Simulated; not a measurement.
# H_i (bond centre, by O) in HfO2 (P2_1/c): charge-transition levels and formation energies

Wanted: the transition levels of a hydrogen interstitial in HfO2 (P2_1/c), from a cell of 24 host atoms with 1 H put in.

Method: place-levels on PBEsol runs: charge-transition levels and formation energies with image-charge correction and potential alignment at the atomic sites; PAW set soft_1.

**1. The starting structure**

The cell holds 25 atoms: 8 Hf, 16 O and 1 H. Its edges and angles: a = 7.389 Å, b = 6.692 Å, c = 7.265 Å, α = 63.8°, β = 65.4°, γ = 61.9°. It derives from HfO2 (space group P2_1/c). Nearest the centre at fractional (0.959, 0.197, 0.440): H25 at 0.00 Å, O14 at 1.07 Å, Hf5 at 1.07 Å, O9 at 2.16 Å, O11 at 2.19 Å, O18 at 2.28 Å, Hf8 at 2.65 Å, O19 at 2.71 Å.

The host's dielectric constants go in as inputs: principal values (4.69, 5.07, 5.10) for the electrons alone, principal values (14.94, 18.84, 20.97) with the ions, from a response run on this crystal (DFPT, PBEsol) at that run's own cell.

The cell's shortest repeat is 6.7 Å.

**2. Charge states**

A transition level is the Fermi level at which two charge states cost the same, so each charge needs its own total energy, at its own relaxed structure.

Each atom starts 0.03 Å or so off its site in a random direction. Forces are taken at one point at (¼, ¼, ¼). The cell holds 1 electron more than the neutral one, with a uniform background that keeps it neutral on the whole.

The sampling was tested on the host first: at the k-points planned (1x1x1 shifted 0.25 0.25 0.25) its energy lies 0.008 eV an atom from the dense-mesh value, under the bound of 0.02 eV set for this test; that bounds the host's error, not the defect's.

One of the inputs; charge, spin and start change from state to state.

Input file qm1.relax/input.yaml:

```yaml
crystal:
  lattice:
    - [-0.87817715, 5.17753054, 5.19733711]
    - [4.21788499, 0.0, 5.19568874]
    - [5.09606214, 5.17753054, -0.00164837]
  atoms:
    - { symbol: Hf, position: [0.44402726, 0.2641598, 0.01299482] }
    - { symbol: Hf, position: [0.94402726, 0.7641598, 0.51299482] }
    - { symbol: Hf, position: [0.01299482, 0.77881812, 0.94402726] }
    - { symbol: Hf, position: [0.51299482, 0.27881812, 0.44402726] }
    - { symbol: Hf, position: [0.05597274, 0.2358402, 0.48700518] }
    - { symbol: Hf, position: [0.55597274, 0.7358402, 0.98700518] }
    - { symbol: Hf, position: [0.48700518, 0.72118188, 0.55597274] }
    - { symbol: Hf, position: [0.98700518, 0.22118188, 0.05597274] }
    - { symbol: O, position: [0.13734335, 0.84267849, 0.60445325] }
    - { symbol: O, position: [0.63734335, 0.34267849, 0.10445325] }
    - { symbol: O, position: [0.10445325, 0.41552491, 0.13734335] }
    - { symbol: O, position: [0.60445325, 0.91552491, 0.63734335] }
    - { symbol: O, position: [0.36265665, 0.65732151, 0.89554675] }
    - { symbol: O, position: [0.86265665, 0.15732151, 0.39554675] }
    - { symbol: O, position: [0.39554675, 0.08447509, 0.36265665] }
    - { symbol: O, position: [0.89554675, 0.58447509, 0.86265665] }
    - { symbol: O, position: [0.30347664, 0.03730579, 0.03398928] }
    - { symbol: O, position: [0.80347664, 0.53730579, 0.53398928] }
    - { symbol: O, position: [0.03398928, 0.12522829, 0.80347664] }
    - { symbol: O, position: [0.53398928, 0.62522829, 0.30347664] }
    - { symbol: O, position: [0.19652336, 0.46269421, 0.46601072] }
    - { symbol: O, position: [0.69652336, 0.96269421, 0.96601072] }
    - { symbol: O, position: [0.46601072, 0.37477171, 0.69652336] }
    - { symbol: O, position: [0.96601072, 0.87477171, 0.19652336] }
  supercell: [1, 1, 1]
  defects:
    - { interstitial: { symbol: H, position: [0.959264, 0.197493, 0.44044] } }
total_charge: -1
basis:
  ecutwfc: 420
  xc_grid: 2
hamiltonian:
  xc: pbesol
  pseudopotentials: { kind: paw, paw: { folder: soft_1 }, xc_functional: pbe }
kpoints:
  mp_grid: { grid: [1, 1, 1], shift: [0.25, 0.25, 0.25] }
scf:
  occupations: { method: fixed }
  max_iter: 100
output:
  forces: true
  charged_corrections:
    epsilon: [[5.04, 0.0, 0.14], [0.0, 5.07, 0.0], [0.14, 0.0, 4.75]]
    static_epsilon: [[20.65, 0.0, 1.35], [0.0, 18.84, 0.0], [1.35, 0.0, 15.26]]
relax:
  f_tol: 0.03
  max_steps: 80
  random_displacement: { amplitude: 0.03, seed: 8300 }
checkpoint:
  write: "../qm1.relax.run"
  compress: false
  write_wavefunctions: true
  write_every: 100000
```

The run is started by

```bash
dft run input.yaml --threads 4 --pin off --max-ram 15073MiB --backend cpu --events-out ev --progress --plain --runs-dir out
```

Defect states can disperse in a cell of this size, so the energy is taken again at a 2×2×2 shifted mesh, on the relaxed structure.

The run of this state that the levels use, under PBEsol:

Input file qm1.point/input.yaml:

```yaml
crystal:
  checkpoint: "../qm1.relax.run"
  host: checkpoint
total_charge: -1
basis:
  ecutwfc: 420
  xc_grid: 2
hamiltonian:
  xc: pbesol
  pseudopotentials: { kind: paw, paw: { folder: soft_1 }, xc_functional: pbe }
kpoints:
  mp_grid: { grid: [2, 2, 2], shift: [0.5, 0.5, 0.5] }
scf:
  occupations: { method: fermi_dirac, width: 0.01 }
  max_iter: 100
output:
  forces: true
  eigenvalues: true
  charged_corrections:
    epsilon: [[5.04, 0.0, 0.14], [0.0, 5.07, 0.0], [0.14, 0.0, 4.75]]
    static_epsilon: [[20.65, 0.0, 1.35], [0.0, 18.84, 0.0], [1.35, 0.0, 15.26]]
    defect_position: [0.959264, 0.197493, 0.44044]
  eigenstates: { localisation: true }
  populations: true
  band_densities: [{ bands: [v1, v1] }, { bands: [c1, c1] }]
  write_density: true
  write_potential: true
  volumetric_format: npy
checkpoint:
  read: "../qm1.relax.run"
  write: "../qm1.point.run"
  compress: false
  write_wavefunctions: false
  write_every: 100000
```

Relaxations under PBEsol at one point at (¼, ¼, ¼); times on 4 threads of Arm Neoverse V2, shared host:

```
charge  moment (μB)  occupations    outcome  steps  largest displacement against the far atoms (Å)  time
    −1            0        fixed  converged     20                                            1.71  40 s
     0            1        fixed  converged     24                                            2.15  87 s
    +1            0        fixed  converged     28                                            2.17  53 s
```

Single points under PBEsol at a 2×2×2 shifted mesh; times on 4 threads of Arm Neoverse V2, shared host:

```
charge  moment (μB)  occupations    outcome  time
    −1            0  fermi-dirac  converged  11 s
     0            1  fermi-dirac  converged  26 s
    +1            0  fermi-dirac  converged  11 s
```

Distances (Å) from H25 to the nearest atoms after relaxation with PBEsol:

```
charge  moment (μB)       1.       2.      3.       4.      5.       6.
    −1            0  Hf 1.92  Hf 2.00  O 2.07   O 2.16  O 2.22   O 2.24
     0            1   O 1.00   O 1.87  O 2.15  Hf 2.35  O 2.39  Hf 2.60
    +1            0   O 0.99   O 1.92  O 2.17  Hf 2.37  O 2.38  Hf 2.60
```

**3. place-levels, PBEsol, a 2×2×2 shifted mesh**

A charged cell interacts with its images and the background, and its potential has another zero than the host's. place-levels removes the first by a point-charge model, screened by the static dielectric constant since the ions have relaxed around the charge, and the second by comparing potentials at atoms far from the defect.

The host is a run of the defect-free crystal in the same cutoffs, grids and k-points, so that basis and sampling errors cancel in part in the differences. Its band edges come from a run of the primitive cell that searches the zone for them. Chemical potentials are energies per atom of H (H2 molecule), run with the same functional and cutoff.

Input file levels.point.yaml:

```yaml
host:
  run: host.point.run
  levels_from: { run: edges.point.run }
states: [qm1.point.run, q0_M1.point.run, qp1.point.run]
geometry_from:
  qm1.point.run: qm1.relax.run
  q0_M1.point.run: q0_M1.relax.run
  qp1.point.run: qp1.relax.run
  host.point.run: host.relax.run
chemical_potentials:
  H:
    energy: -15.609228
    dataset: "<sha256 of the dataset>"
epsilon:
  - [5.04, 0.0, 0.14]
  - [0.0, 5.07, 0.0]
  - [0.14, 0.0, 4.75]
static_epsilon:
  - [20.65, 0.0, 1.35]
  - [0.0, 18.84, 0.0]
  - [1.35, 0.0, 15.26]
vertical:
  - { from: qm1.point.run, to: qm1.point_neutral.run }
  - { from: qp1.point.run, to: qp1.point_neutral.run }
```

The run is started by

```bash
dft place-levels levels.point.yaml -- --threads 4 --pin off --max-ram 15073MiB
```

Numbers of over 12 decimals in the logs are rounded to 6 here.

The log of the run:

```text
[... repeated set-up lines and file paths are left out, and long positions are rounded to six places ...]
(+1/0) 4.213 eV above the valence edge, in the conduction band; not on the lower envelope
(0/-1) 1.835 eV above the valence edge, 2.232 eV under the conduction edge; not on the lower envelope
(+1/-1) 3.024 eV above the valence edge, 1.043 eV under the conduction edge: charges between them are lowest nowhere
formation energy of charge +1: -1.829 eV with the Fermi level at the valence edge
formation energy of charge 0: +2.384 eV with the Fermi level at the valence edge
formation energy of charge -1: +4.219 eV with the Fermi level at the valence edge
vertical -1 to 0: no energy, since no alignment is typed
  the change from vertical[0].from (qm1.point.run) to vertical[0].to (qm1.point_neutral.run): by its potential at epsilon [[5.04, 0, 0.14], [0, 5.07, 0], [0.14, 0, 4.75]] it stands at 0.897 0.050 0.709, with an rms radius of about 1.9 Å (1.2 0.8 1.4 Å across [...]
vertical +1 to 0: no energy, since no alignment is typed
  the change from vertical[1].from (qp1.point.run) to vertical[1].to (qp1.point_neutral.run): by its potential at epsilon [[5.04, 0, 0.14], [0, 5.07, 0], [0.14, 0, 4.75]] it stands at 0.460 0.721 0.581, with an rms radius of about 3.9 Å (2.5 1.9 2.3 Å across [...]
  edges by pbesol of host.levels_from (edges.point.run), its mesh sampled to repeats of 30.58 Å (the valence edge +0.086 eV and the conduction edge -0.174 eV from those of the host's own run), gap 4.067 eV; the host is sampled to repeats of 14.53 Å
  the defect's cells are sampled to repeats of 14.53 Å, like sampling
  charge +1: -133838.7736 eV with its correction of +0.198 eV, at epsilon [[20.65, 0, 1.35], [0, 18.84, 0], [1.35, 0, 15.26]], aligned at sites: +0.0216 eV, mean over 11 atomic sites at or beyond 3.35 Å from the defect at [0.9593, 0.1975, 0.4404], with [...]
  charge 0: +0.000 eV for its dipole among its images, +0.000 omitted
  charge -1: -133806.8795 eV with its correction of +0.022 eV, at epsilon [[20.65, 0, 1.35], [0, 18.84, 0], [1.35, 0, 15.26]], aligned at sites: +0.1538 eV, mean over 11 atomic sites at or beyond 3.35 Å from the defect at [0.9593, 0.1975, 0.4404], with [...]
  of states[2] (qp1.point.run): it parts from the run at its places by a charge that spreads by about 2.5 Å along one vector (1.1 Å or more is wide), by its potential at epsilon [[5.04, 0, 0.14], [0, 5.07, 0], [0.14, 0, 4.75]], taken for that of held ions [...]
  of states[1] (q0_M1.point.run): its alignment with the host at atomic sites is doubtful: a part of the defect, H at [0.7363, 0.5250, 0.3254], stands 2.08 Å off the defect's place or the host's site by it, at or past 1.99 Å (0.6 of the 3.35 Å from which on [...]
  of states[0] (qm1.point.run): it parts from the run at its places by a charge that spreads by about 1.4 Å along one vector (1.1 Å or more is wide), by its potential at epsilon [[5.04, 0, 0.14], [0, 5.07, 0], [0.14, 0, 4.75]], taken for that of held ions [...]
  of vertical[0].from (qm1.point.run): it parts from the run at its places by a charge that spreads by about 1.4 Å along one vector (1.1 Å or more is wide), by its potential at epsilon [[5.04, 0, 0.14], [0, 5.07, 0], [0.14, 0, 4.75]], taken for that of held [...]
  of vertical[1].from (qp1.point.run): its displacements don't fall off away from the defect: farther atoms stand 0.03 Å off the host's places. [...]
  vertical[1].to (qp1.point_neutral.run): levels filled in part (TS 0.002 eV): its energy is of no whole electron's
  of vertical[1].to (qp1.point_neutral.run): its displacements don't fall off away from the defect: farther atoms stand 0.03 Å off the host's places. [...]
```

The job ended after 0.23 s (4 threads of Arm Neoverse V2, shared host).

Under PBEsol the gap is 4.07 eV, (+1/0) 4.21 (outside the gap), (0/−1) 1.83 eV; the steps are inverted, so the lowest state changes at (+1/−1) 3.02 eV.

Levels between the charges placed, in eV above the valence top:

```
        gap (eV)  (+1/0)  (0/−1)
PBEsol      4.07    4.21    1.83
```

Corrections by state:

```
charge  moment (μB)  image terms and alignment (eV)  band filling (eV)                                  ε used  over the lowest of its charge, as the program ranks them, band filling apart (eV)
    +1          0.0                           0.198                  -  principal values (14.94, 18.84, 20.97)                                                                              0.000
     0          1.0                           0.000                  -                                       -                                                                              0.000
    −1          0.0                           0.022                  -  principal values (14.94, 18.84, 20.97)                                                                              0.000
```

The charged structures listed were also run neutral, and place-levels reads from each pair, by the potential or the spins, how wide the charge is by which they differ; that can be the carrier of either run.

```
charge  rms radius (Å)  spread where it is widest against the cell (Å)  wide from (Å)  reading
    +1             3.9                                            2.46           1.09     wide
    −1             1.9                                            1.35           1.09     wide
```

The neutral runs of these pairs need not share the spin of the lowest neutral state, and very wide values only mean spread over the cell.

From the program's caveats on the states, each cut to its opening words:

- charge +1: it parts from the run at its places by a charge that spreads by about 2.5 Å along one vector (1.1 Å or more is wide), by its potential at epsilon [[5.04, 0, [...]
- charge +1: its alignment with the host at atomic sites is doubtful: a part of the defect, H at [0.7385, 0.5298, 0.3144], stands 2.11 Å off the defect's place or the [...]
- charge +1: its alignment with the host at atomic sites is doubtful: the mean over the far sites moves by +0.1868 eV from their farther parts to their nearer, more than [...]
- charge +1: the far atoms show a dipole or second moment of the defect's charge, for which the correction takes or leaves out 0.093 eV: further moments aren't read, and [...]
- charge +1: its displacements don't fall off away from the defect: farther atoms stand 0.03 Å off the host's places
- charge 0 (1 μB): its alignment with the host at atomic sites is doubtful: a part of the defect, H at [0.7363, 0.5250, 0.3254], stands 2.08 Å off the defect's place or the [...]
- charge 0 (1 μB): its alignment with the host at atomic sites is doubtful: the mean over the far sites moves by +0.1701 eV from their farther parts to their nearer, more than [...]
- charge −1: it parts from the run at its places by a charge that spreads by about 1.4 Å along one vector (1.1 Å or more is wide), by its potential at epsilon [[5.04, 0, [...]
- charge −1: its alignment with the host at atomic sites is doubtful: the mean over the far sites moves by +0.0895 eV from their farther parts to their nearer, more than [...]

The host's formation energy from the elements is -3.555 eV per atom; it sets how far the chemical potentials can move.

Limit set by the element alone; other compounds of these elements are not counted. Chemical potentials from the elements' reference states: Hf 0.00 eV, O -5.33 eV, H 0.00 eV. Formation energy by charge state (Hf-rich; gap 4.07 eV):

```
charge  at valence top (eV)  at conduction bottom (eV)  correction included (eV)
    +1                -1.83                       2.24                      0.20
     0                 2.38                       2.38                      0.00
    −1                 4.22                       0.15                      0.02
```

(Fermi level (eV), lowest formation energy (eV)): (0.00, -1.83), (0.37, -1.46), (0.74, -1.09), (1.11, -0.72), (1.48, -0.35), (1.85, 0.02), (2.22, 0.39), (2.59, 0.76), (2.96, 1.13), (3.33, 0.89), (3.70, 0.52), (4.07, 0.15)

Limit set by the element alone; other compounds of these elements are not counted. Chemical potentials from the elements' reference states: O 0.00 eV, Hf -10.67 eV, H 0.00 eV. Formation energy by charge state (O-rich; gap 4.07 eV):

```
charge  at valence top (eV)  at conduction bottom (eV)  correction included (eV)
    +1                -1.83                       2.24                      0.20
     0                 2.38                       2.38                      0.00
    −1                 4.22                       0.15                      0.02
```

```tsv
Fermi level (eV)	lowest formation energy (eV)
0.00	-1.83
0.37	-1.46
0.74	-1.09
1.11	-0.72
1.48	-0.35
1.85	0.02
2.22	0.39
2.59	0.76
2.96	1.13
3.33	0.89
3.70	0.52
4.07	0.15
```

**4. The same at the relaxations' own k-points**

The relaxations' own energies give the levels at their sampling, for comparison.

Input file levels.relax_mesh.yaml:

```yaml
host:
  run: host.relax.run
  levels_from: { run: edges.relax.run }
states: [qm1.relax.run, q0_M1.relax.run, qp1.relax.run]
chemical_potentials:
  H:
    energy: -15.609228
    dataset: "<sha256 of the dataset>"
```

The run is started by

```bash
dft place-levels levels.relax_mesh.yaml -- --threads 4 --pin off --max-ram 15073MiB
```

The log of the run:

```text
(+1/0) 4.250 eV above the valence edge, in the conduction band; not on the lower envelope
[...]
formation energy of charge +1: -1.875 eV with the Fermi level at the valence edge
formation energy of charge 0: +2.375 eV with the Fermi level at the valence edge
formation energy of charge -1: +4.220 eV with the Fermi level at the valence edge
  edges by pbesol of host.levels_from (edges.relax.run), its mesh sampled to repeats of 30.58 Å (the valence edge +0.088 eV and the conduction edge -0.575 eV from those of the host's own run), gap 4.067 eV; the host is sampled to repeats of 7.26 Å
[... the lines on each state left out ...]
```

Run time: 0.1 s. Hardware: 4 threads.

Levels between neighbouring charges, in eV above the valence top:

```
                        gap (eV)  (+1/0)  (0/−1)
one point at (¼, ¼, ¼)      4.07    4.25    1.85
  a 2×2×2 shifted mesh      4.07    4.21    1.83
```

Going from one point at (¼, ¼, ¼) to a 2×2×2 shifted mesh moves the levels that carry no band-filling term by up to 0.04 eV and formation energies against the elements by up to 0.05 eV.

**5. Placing the levels, PBEsol, k-mesh 1x1x1 Gamma**

The energy is taken again at the zone centre alone, on the same structure.

Input file qm1.s0/input.yaml:

```yaml
crystal:
  checkpoint: "../qm1.relax.run"
  host: checkpoint
total_charge: -1
basis:
  ecutwfc: 420
  xc_grid: 2
hamiltonian:
  xc: pbesol
  pseudopotentials: { kind: paw, paw: { folder: soft_1 }, xc_functional: pbe }
kpoints:
  mp_grid: { grid: [1, 1, 1] }
scf:
  occupations: { method: fermi_dirac, width: 0.01 }
  max_iter: 100
output:
  forces: true
  eigenvalues: true
  charged_corrections:
    epsilon: [[5.04, 0.0, 0.14], [0.0, 5.07, 0.0], [0.14, 0.0, 4.75]]
    static_epsilon: [[20.65, 0.0, 1.35], [0.0, 18.84, 0.0], [1.35, 0.0, 15.26]]
    defect_position: [0.959264, 0.197493, 0.44044]
checkpoint:
  read: "../qm1.relax.run"
  write: "../qm1.s0.run"
  compress: false
  write_wavefunctions: false
  write_every: 100000
```

Wall time 1.9 s (4 threads); peak memory 0.54 GiB.

Input file levels.s0.yaml:

```yaml
host:
  run: host.s0.run
  levels_from: { run: edges.s0.run }
states: [qm1.s0.run, q0_M1.s0.run, qp1.s0.run]
geometry_from:
  qm1.s0.run: qm1.relax.run
  q0_M1.s0.run: q0_M1.relax.run
  qp1.s0.run: qp1.relax.run
  host.s0.run: host.relax.run
chemical_potentials:
  H:
    energy: -15.609228
    dataset: "<sha256 of the dataset>"
```

The run is started by

```bash
dft place-levels levels.s0.yaml -- --threads 4 --pin off --max-ram 15073MiB
```

The log of the run:

```text
(+1/0) 4.439 eV above the valence edge (+4.473 eV without the band-filling correction), in the conduction band; not on the lower envelope
(0/-1) 1.548 eV above the valence edge (+1.514 eV without the band-filling correction), 2.519 eV under the conduction edge; not on the lower envelope
[...]
formation energy of charge +1: -1.909 eV with the Fermi level at the valence edge
formation energy of charge 0: +2.530 eV with the Fermi level at the valence edge
formation energy of charge -1: +4.078 eV with the Fermi level at the valence edge
  edges by pbesol of host.levels_from (edges.s0.run), its mesh sampled to repeats of 30.58 Å (the valence edge -0.023 eV and the conduction edge -0.354 eV from those of the host's own run), gap 4.067 eV; the host is sampled to repeats of 6.69 Å
[... the lines on each state left out ...]
```

It took 0.15 s on 4 threads.

Under PBEsol the gap is 4.07 eV, (+1/0) 4.44 (outside the gap) (with band filling), (0/−1) 1.55 (with band filling) eV; the steps are inverted, so the lowest state changes at (+1/−1) 2.99 eV.

[end of part 1 of 2]

[Logs are printed without paths, hosts, clocks, repeated set-up lines and the standing remarks that a program may print on its own settings, such as how far it seeks lower states.]

[Hosts, paths, dates, database ids (printed as entryN), source tags and the programs' standing remarks are cut or masked in the printed files.]

[Where a table of states has a column of steps, it counts the stored structures, which are thinned; the runs took as many ionic steps or more.]

[A defect's name tells the site on which it was built; relaxed atoms can leave that site.]

[For some hosts the program warned that the k-mesh of the response run may be too coarse for force constants and the static dielectric constant; such warnings are not shown here.]
